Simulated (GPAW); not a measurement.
## CdS (Greenockite): what the settings do to the optical spectrum

Settings are changed, step by step, from a base run on CdS (Greenockite). The cell comes from an older database entry, whose edges can differ from later determinations, mostly by under a per cent.

Method: DFT, LDA, plane-wave PAW (GPAW data sets), scalar-relativistic, RPA, optical limit, in GPAW 26.7.0.

This is a report of a sequence of runs, with most program output left out.

The database entry behind the starting cell differs from later determinations by our own check (about 0.35 % long), so it need not match the best structure at ambient conditions.

### 1. The structure

It takes space group P6_3mc (No. 186, hexagonal). Conventional cell: a = 4.150 Å, b = 4.150 Å, c = 6.737 Å, α = 90.00°, β = 90.00°, γ = 120.00°. Nearest to Cd lie 4 S at 2.53 to 2.54 Å. Nearest to S lie 4 Cd at 2.53 to 2.54 Å. Farther neighbours and most contacts between anions are not listed.

Coordinates:

```cif
data_structure
_symmetry_space_group_name_H-M 'P 1'
_symmetry_Int_Tables_number 1
_cell_length_a 4.1500
_cell_length_b 4.1500
_cell_length_c 6.7370
_cell_angle_alpha 90.000
_cell_angle_beta 90.000
_cell_angle_gamma 120.000
_cell_volume 100.48
loop_
_atom_site_label
_atom_site_type_symbol
_atom_site_fract_x
_atom_site_fract_y
_atom_site_fract_z
_atom_site_occupancy
Cd1 Cd 0.66667 0.33333 0.50000 1
Cd2 Cd 0.33333 0.66667 0.00000 1
S3 S 0.66667 0.33333 0.87500 1
S4 S 0.33333 0.66667 0.37500 1
```

### 2. Ground state

The self-consistent density comes first; it also tells whether there is a gap, which decides the occupations and the need for a Drude term.

This step: DFT, LDA, plane-wave PAW (GPAW data sets), scalar-relativistic, ground state (GPAW 26.7.0).

Input file gs.py:

```python
from ase import Atoms
from ase.dft.bandgap import bandgap
from gpaw import GPAW, PW, FermiDirac

atoms = Atoms(['Cd', 'Cd', 'S', 'S'],
              cell=[[4.149999999997, 0.000000000000, 0.000000000000],
                    [-2.074999999998, 3.594005425703, 0.000000000000],
                    [0.000000000000, 0.000000000000, 6.737000000000]],
              scaled_positions=[[0.666666666667, 0.333333333333, 0.500000000000],
                                [0.333333333333, 0.666666666667, 0.000000000000],
                                [0.666666666667, 0.333333333333, 0.875000000000],
                                [0.333333333333, 0.666666666667, 0.375000000000]],
              pbc=[True, True, True])
atoms.calc = GPAW(mode=PW(500), xc='LDA', kpts={'size': (6, 6, 4), 'gamma': True},
                  occupations=FermiDirac(0.05), maxiter=150, txt='gs.txt')
print('energy (eV)', atoms.get_potential_energy())
print('Fermi level (eV)', atoms.calc.get_fermi_level())
print('valence electrons', atoms.calc.get_number_of_electrons())
print('gap (eV)', bandgap(atoms.calc, output=None)[0])
print('direct gap (eV)', bandgap(atoms.calc, direct=True, output=None)[0])
atoms.calc.write('gs.gpw')
```

Run with:

```bash
$ OMP_NUM_THREADS=1 python gs.py
```

It took 23 s on 1 thread of Arm Neoverse V2, shared host; peak memory 0.18 GiB.

This step gave:

| Property | Result |
| --- | --- |
| energy | -15.18 eV |
| Fermi energy | 3.664 eV |
| gap on the k-mesh | 0.8943 eV |
| direct gap on the mesh | 0.8943 eV |
| electrons | 36 |

There is a gap, 0.89 eV on this mesh (points off the mesh can give less), so no carriers' term is needed.

### 3. Bands for the response

At the fixed density, many empty bands are solved on the mesh of the response, since the spectrum sums over them.

This step: DFT, LDA, plane-wave PAW (GPAW data sets), scalar-relativistic, bands at fixed density (GPAW 26.7.0).

Input file nscf.py:

```python
from ase.dft.bandgap import bandgap
from gpaw import GPAW, FermiDirac

calc = GPAW('gs.gpw').fixed_density(kpts={'size': (12, 12, 6), 'gamma': True}, nbands=72, convergence={'bands': 66},
                                    occupations=FermiDirac(0.001), txt='nscf.txt')
print('gap (eV)', bandgap(calc, output=None)[0])
print('direct gap (eV)', bandgap(calc, direct=True, output=None)[0])
print('top band over the Fermi level (eV)', min(calc.get_eigenvalues(kpt=k)[65] for k in range(len(calc.get_ibz_k_points()))) - calc.get_fermi_level())
calc.write('full.gpw', mode='all')
```

Run with:

```bash
$ OMP_NUM_THREADS=1 python nscf.py
```

The job ended after 12 min (1 thread; peak memory 0.52 GiB).

### 4. Dielectric function, RPA

Local fields let the induced charge screen the field inside the cell, which as a rule lowers ε, most along directions where the density is uneven.

This step: DFT, LDA, plane-wave PAW (GPAW data sets), scalar-relativistic, RPA, optical limit (GPAW 26.7.0).

Input file df.py:

```python
from gpaw.response.df import DielectricFunction

df = DielectricFunction('full.gpw', frequencies={'type': 'nonlinear', 'domega0': 0.03, 'omega2': 8},
                        ecut=50,
                        eta=0.15,
                        nbands=66,
                        txt='df.txt')
for direction in ['x', 'z']:
    df.get_dielectric_function(xc='RPA', direction=direction, filename=f'df_{direction}.csv')
```

Run with:

```bash
$ OMP_NUM_THREADS=1 python df.py
```

It took 68 s on 1 thread; peak memory 0.46 GiB.

Numbers from this step:

- electronic dielectric constant ε∞, mean over x, y and z (by symmetry where fewer were run): 6.434
- centre of weight of the strongest loss peak in the window: 16.39 eV

The Im ε has structure finer than the step of the table below, so its rows give means over 1 eV, whole bins alone (the curve runs from 0 to 29.5 eV). Peaks (eV: height): E ∥ x 4.5: 6.15, 5.1: 5.96, 6.6: 5.69; E ∥ z 1.5: 2.38, 4.6: 7.48, 5.2: 7.35, 6.5: 5.69, 7.9: 5.51.

Sum at mesh points, not converged in k; values under the direct gap are tails of Lorentzian lines. The Im ε by photon energy; means over each step:

```csv
photon energy (eV),E ∥ x,E ∥ z
1,0.907,0.984
2,1.77,1.84
3,2.70,2.52
4,5.13,5.42
5,5.42,6.42
6,4.96,4.26
7,4.90,4.94
8,4.52,4.76
9,2.73,2.54
10,1.85,1.95
11,1.53,1.49
12,1.17,1.06
13,0.889,0.915
14,0.860,1.00
15,0.685,0.743
16,0.562,0.560
17,0.529,0.472
18,0.480,0.421
19,0.471,0.463
20,0.425,0.445
21,0.406,0.389
22,0.362,0.363
23,0.319,0.321
24,0.298,0.299
25,0.290,0.294
26,0.289,0.277
27,0.255,0.222
28,0.220,0.201
```

### 5. Tetrahedron sum

Tetrahedron integration interpolates energies linearly between mesh points.

Changes to df.py since step 4:

```diff
@@ -6,4 +6,5 @@
                         nbands=66,
+                        integrationmode='tetrahedron integration',
                         txt='df.txt')
-for direction in ['x', 'z']:
+for direction in ['x']:
     df.get_dielectric_function(xc='RPA', direction=direction, filename=f'df_{direction}.csv')
```

Run with:

```bash
$ OMP_NUM_THREADS=1 python df.py
```

The job ended after 82 s (1 thread; peak memory 0.47 GiB).

Numbers from this step:

* electronic dielectric constant ε∞ along x: 7.702
* centre of weight of the strongest loss peak in the window: 16.99 eV

The tetrahedron sum gives smoother curves; where it departs from the point sum, at least one of the two isn't converged on this mesh.

The Im ε has structure finer than the step of the table below, so its rows give means over 1 eV, whole bins alone (the curve runs from 0 to 29.5 eV). Peaks (eV: height): base run 4.5: 6.15, 5.1: 5.96, 6.6: 5.69; tetrahedron sum 4.6: 7.82.

The runs together. Im ε against photon energy; means over each step:

```csv
photon energy (eV),base run,tetrahedron sum
1,0.907,0.866
2,1.77,3.47
3,2.70,4.14
4,5.13,6.59
5,5.42,7.04
6,4.96,5.69
7,4.90,4.92
8,4.52,4.78
9,2.73,2.90
10,1.85,1.85
11,1.53,1.58
12,1.17,1.12
13,0.889,0.895
14,0.860,0.858
15,0.685,0.704
16,0.562,0.573
17,0.529,0.544
18,0.480,0.495
19,0.471,0.485
20,0.425,0.432
21,0.406,0.411
22,0.362,0.357
23,0.319,0.314
24,0.298,0.286
25,0.290,0.286
26,0.289,0.291
27,0.255,0.250
28,0.220,0.223
```

ε∞ along x goes from 6.40 to 7.70 and the centre of weight of the strongest loss peak goes from 16.4 to 17.0 eV, at about the same cost with the bands' step included (this step alone took 82 s, against 68 s). The two runs hold different numbers of directions, so their times don't compare closely.

### 6. Long-range kernel, α = 0.5 with scissors of 1 eV

A model kernel that shifts strength to the edge, as excitons do.

This step: DFT, LDA, plane-wave PAW (GPAW data sets), scalar-relativistic, linear-response TDDFT with the long-range kernel, α = 0.5, optical limit (GPAW 26.7.0).

Input file df.py:

```python
from gpaw.response.df import DielectricFunction

df = DielectricFunction('full.gpw', frequencies={'type': 'nonlinear', 'domega0': 0.03, 'omega2': 8},
                        ecut=50,
                        eta=0.15,
                        nbands=66,
                        eshift=1,
                        txt='df.txt')
for direction in ['x']:
    df.get_dielectric_function(xc='LR0.5', direction=direction, filename=f'df_{direction}.csv')
```

Run with:

```bash
$ OMP_NUM_THREADS=1 python df.py
```

Elapsed: 66 s, on 1 thread; peak memory 0.46 GiB.

Numbers from this step:

- electronic dielectric constant ε∞ along x: 6.208
- main peak of Im epsilon, first axis: 4.755 eV
- centre of weight of the strongest loss peak in the window: 17.48 eV

The Im ε has structure finer than the step of the table below, so its rows give means over 1 eV, whole bins alone (the curve runs from 0 to 29.5 eV). Peaks (eV: height): base run 4.5: 6.15, 5.1: 5.96, 6.6: 5.69; long-range kernel, α = 0.5 with scissors of 1 eV 4.7: 7.91.

The runs together. The Im ε by photon energy; means over each step:

```csv
photon energy (eV),base run,"long-range kernel, α = 0.5 with scissors of 1 eV"
1,0.907,0.149
2,1.77,1.49
3,2.70,2.75
4,5.13,4.30
5,5.42,7.26
6,4.96,6.15
7,4.90,5.28
8,4.52,4.74
9,2.73,3.96
10,1.85,2.35
11,1.53,1.64
12,1.17,1.39
13,0.889,1.07
14,0.860,0.826
15,0.685,0.812
16,0.562,0.646
17,0.529,0.539
18,0.480,0.511
19,0.471,0.467
20,0.425,0.459
21,0.406,0.416
22,0.362,0.399
23,0.319,0.356
24,0.298,0.314
25,0.290,0.294
26,0.289,0.287
27,0.255,0.284
28,0.220,0.249
```

ε∞ along x goes from 6.40 to 6.21 and the centre of weight of the strongest loss peak goes from 16.4 to 17.5 eV, at about the same cost with the bands' step included (this step alone took 66 s, against 68 s). Kernel and scissors change together here, so their effects are mixed. The two runs hold different numbers of directions, so their times don't compare closely.

### 7. Another setting tried

In this try the input is made faulty on purpose, to show what that does.

This step: DFT, LDA, plane-wave PAW (GPAW data sets), scalar-relativistic, linear-response TDDFT with the alda2 kernel, optical limit (GPAW 26.7.0).

Input file df.py:

```python
from gpaw.response.df import DielectricFunction

df = DielectricFunction('full.gpw', frequencies={'type': 'nonlinear', 'domega0': 0.03, 'omega2': 8},
                        ecut=50,
                        eta=0.15,
                        nbands=66,
                        txt='df.txt')
for direction in ['x']:
    df.get_dielectric_function(xc='ALDA2', direction=direction, filename=f'df_{direction}.csv')
```

Run with:

```bash
$ OMP_NUM_THREADS=1 python df.py
```

It took 62 s on 1 thread; peak memory 0.46 GiB.

The run ended with an error.

The fault put into the input: a kernel that the program lacks.

The cure is a kernel that the program knows, such as RPA or ALDA.

### 8. ALDA kernel

ALDA on top of RPA lets exchange and correlation respond too.

This step: DFT, LDA, plane-wave PAW (GPAW data sets), scalar-relativistic, linear-response TDDFT with the ALDA kernel, optical limit (GPAW 26.7.0).

Changes to df.py since step 7:

```diff
@@ -8,2 +8,2 @@
 for direction in ['x']:
-    df.get_dielectric_function(xc='ALDA2', direction=direction, filename=f'df_{direction}.csv')
+    df.get_dielectric_function(xc='ALDA', direction=direction, filename=f'df_{direction}.csv')
```

Run with:

```bash
$ OMP_NUM_THREADS=1 python df.py
```

Run time: 75 s. Hardware: 1 thread; peak memory 0.98 GiB.

This step gave:

| Item | Value |
| --- | --- |
| electronic dielectric constant ε∞ along x | 6.710 |
| main peak of Im epsilon, first axis | 4.494 eV |
| centre of weight of the strongest loss peak in the window | 16.65 eV |

The Im ε has structure finer than the step of the table below, so its rows give means over 1 eV, whole bins alone (the curve runs from 0 to 29.5 eV). Peaks (eV: height): base run 4.5: 6.15, 5.1: 5.96, 6.6: 5.69; ALDA kernel 4.5: 6.53, 5.1: 6.18, 6.5: 5.89.

The runs together. Table of Im ε by photon energy; means over each step:

```csv
photon energy (eV),base run,ALDA kernel
1,0.907,0.953
2,1.77,1.92
3,2.70,3.05
4,5.13,5.70
5,5.42,5.65
6,4.96,5.13
7,4.90,5.06
8,4.52,4.59
9,2.73,2.73
10,1.85,1.89
11,1.53,1.58
12,1.17,1.14
13,0.889,0.887
14,0.860,0.877
15,0.685,0.680
16,0.562,0.564
17,0.529,0.527
18,0.480,0.476
19,0.471,0.473
20,0.425,0.439
21,0.406,0.412
22,0.362,0.370
23,0.319,0.325
24,0.298,0.298
25,0.290,0.281
26,0.289,0.265
27,0.255,0.229
28,0.220,0.197
```

ε∞ along x goes from 6.40 to 6.71 and the centre of weight of the strongest loss peak goes from 16.4 to 16.7 eV, at about the same cost with the bands' step included (this step alone took 75 s, against 68 s). The two runs hold different numbers of directions, so their times don't compare closely.

### 9. Fewer bands

Transitions reach only as high as the empty bands summed, and the bands left out also lower the static response.

This step: DFT, LDA, plane-wave PAW (GPAW data sets), scalar-relativistic, RPA, optical limit (GPAW 26.7.0).

Input file df.py:

```python
from gpaw.response.df import DielectricFunction

df = DielectricFunction('full.gpw', frequencies={'type': 'nonlinear', 'domega0': 0.03, 'omega2': 8},
                        ecut=50,
                        eta=0.15,
                        nbands=34,
                        txt='df.txt')
for direction in ['x']:
    df.get_dielectric_function(xc='RPA', direction=direction, filename=f'df_{direction}.csv')
```

Run with:

```bash
$ OMP_NUM_THREADS=1 python df.py
```

Elapsed: 27 s, on 1 thread; peak memory 0.44 GiB.

This step gave:

| Item | Value |
| --- | --- |
| electronic dielectric constant ε∞ along x | 6.318 |
| main peak of Im epsilon, first axis | 4.510 eV |

The runs together. The Im ε by photon energy; read off at these points:

```csv
photon energy (eV),base run,fewer bands
0.0,0,0
1.0,0.973,0.974
2.0,1.93,1.94
3.0,2.42,2.42
4.0,5.25,5.24
4.5,6.13,6.10
5.0,5.50,5.44
5.1,5.90,5.83
6.0,5.16,4.98
6.6,5.69,5.39
7.0,4.56,4.31
7.7,5.13,4.88
8.0,4.87,4.77
9.0,2.73,2.78
10.0,1.80,1.91
11.0,1.54,1.63
12.0,1.10,-
13.0,0.857,-
14.0,0.939,-
15.0,0.679,-
16.0,0.551,-
17.0,0.523,-
18.0,0.466,-
19.0,0.468,-
20.0,0.420,-
21.0,0.405,-
22.0,0.361,-
23.0,0.312,-
24.0,0.302,-
25.0,0.292,-
26.0,0.294,-
27.0,0.252,-
28.0,0.214,-
29.0,0.215,-
```

ε∞ along x goes from 6.40 to 6.32, at about the same cost with the bands' step included (this step alone took 27 s, against 68 s). The two runs hold different numbers of directions, so their times don't compare closely.

### 10. Runs side by side

Missteps, static runs and runs along another axis are left out of this table.

Times include the step that made the bands; memory is that of the last step alone.

Times are for 1 thread of Arm Neoverse V2, shared host. The series side by side:

```csv
no.,run,electronic dielectric constant ε∞ along x,time,memory (GiB)
1,"dielectric function, RPA",6.398,13 min,0.46
2,tetrahedron sum,7.702,13 min,0.47
3,"long-range kernel, α = 0.5 with scissors of 1 eV",6.208,13 min,0.46
4,ALDA kernel,6.710,13 min,0.98
5,fewer bands,6.318,12 min,0.44
```

### 11. Results

| Property | Result |
| --- | --- |
| electronic dielectric constant ε∞, mean over x, y and z (by symmetry where fewer were run) (RPA) | 6.43 |
| centre of weight of the strongest loss peak in the window, first axis | 16.4 eV |

ε∞, missteps apart, moves most in “tetrahedron sum, E ∥ x” (+20 %), “ALDA kernel, E ∥ x” (+5 %) and “long-range kernel, α = 0.5 with scissors of 1 eV, E ∥ x” (-3 %). On the mesh the gap is 0.89 eV and the least direct gap 0.89 eV. Across the runs of step 10 the electronic dielectric constant ε∞ along x runs from 6.21 (long-range kernel, α = 0.5 with scissors of 1 eV) to 7.70 (tetrahedron sum). In the base spectrum excitons and phonon-assisted transitions are missing; LDA gaps are as a rule too small, which pulls the onset down and ε∞ up. Long-range and bootstrap kernels model the attraction of electron and hole only roughly. The curves end at 29 eV, about where the summed bands run out. In this version of GPAW the matrix elements of the optical limit are incomplete, which can lower ε − 1 by up to a tenth where first-row anions or d states rule, and shift it by more in d metals. In the base run the sum runs over mesh points 0.16 Å⁻¹ apart with no interpolation, so peaks are partly noise of the mesh; over so small a direct gap single mesh points weigh heavily, so ε∞, n and their changes from run to run can be far off.

[Machine, clock and banner lines and Python warnings are left out of the logs.]

[Logs are printed without paths, hosts, clocks, repeated set-up lines and the standing remarks that a program may print on its own settings, such as how far it seeks lower states.]

[Hosts, paths, dates, database ids (printed as entryN), source tags and the programs' standing remarks are cut or masked in the printed files.]
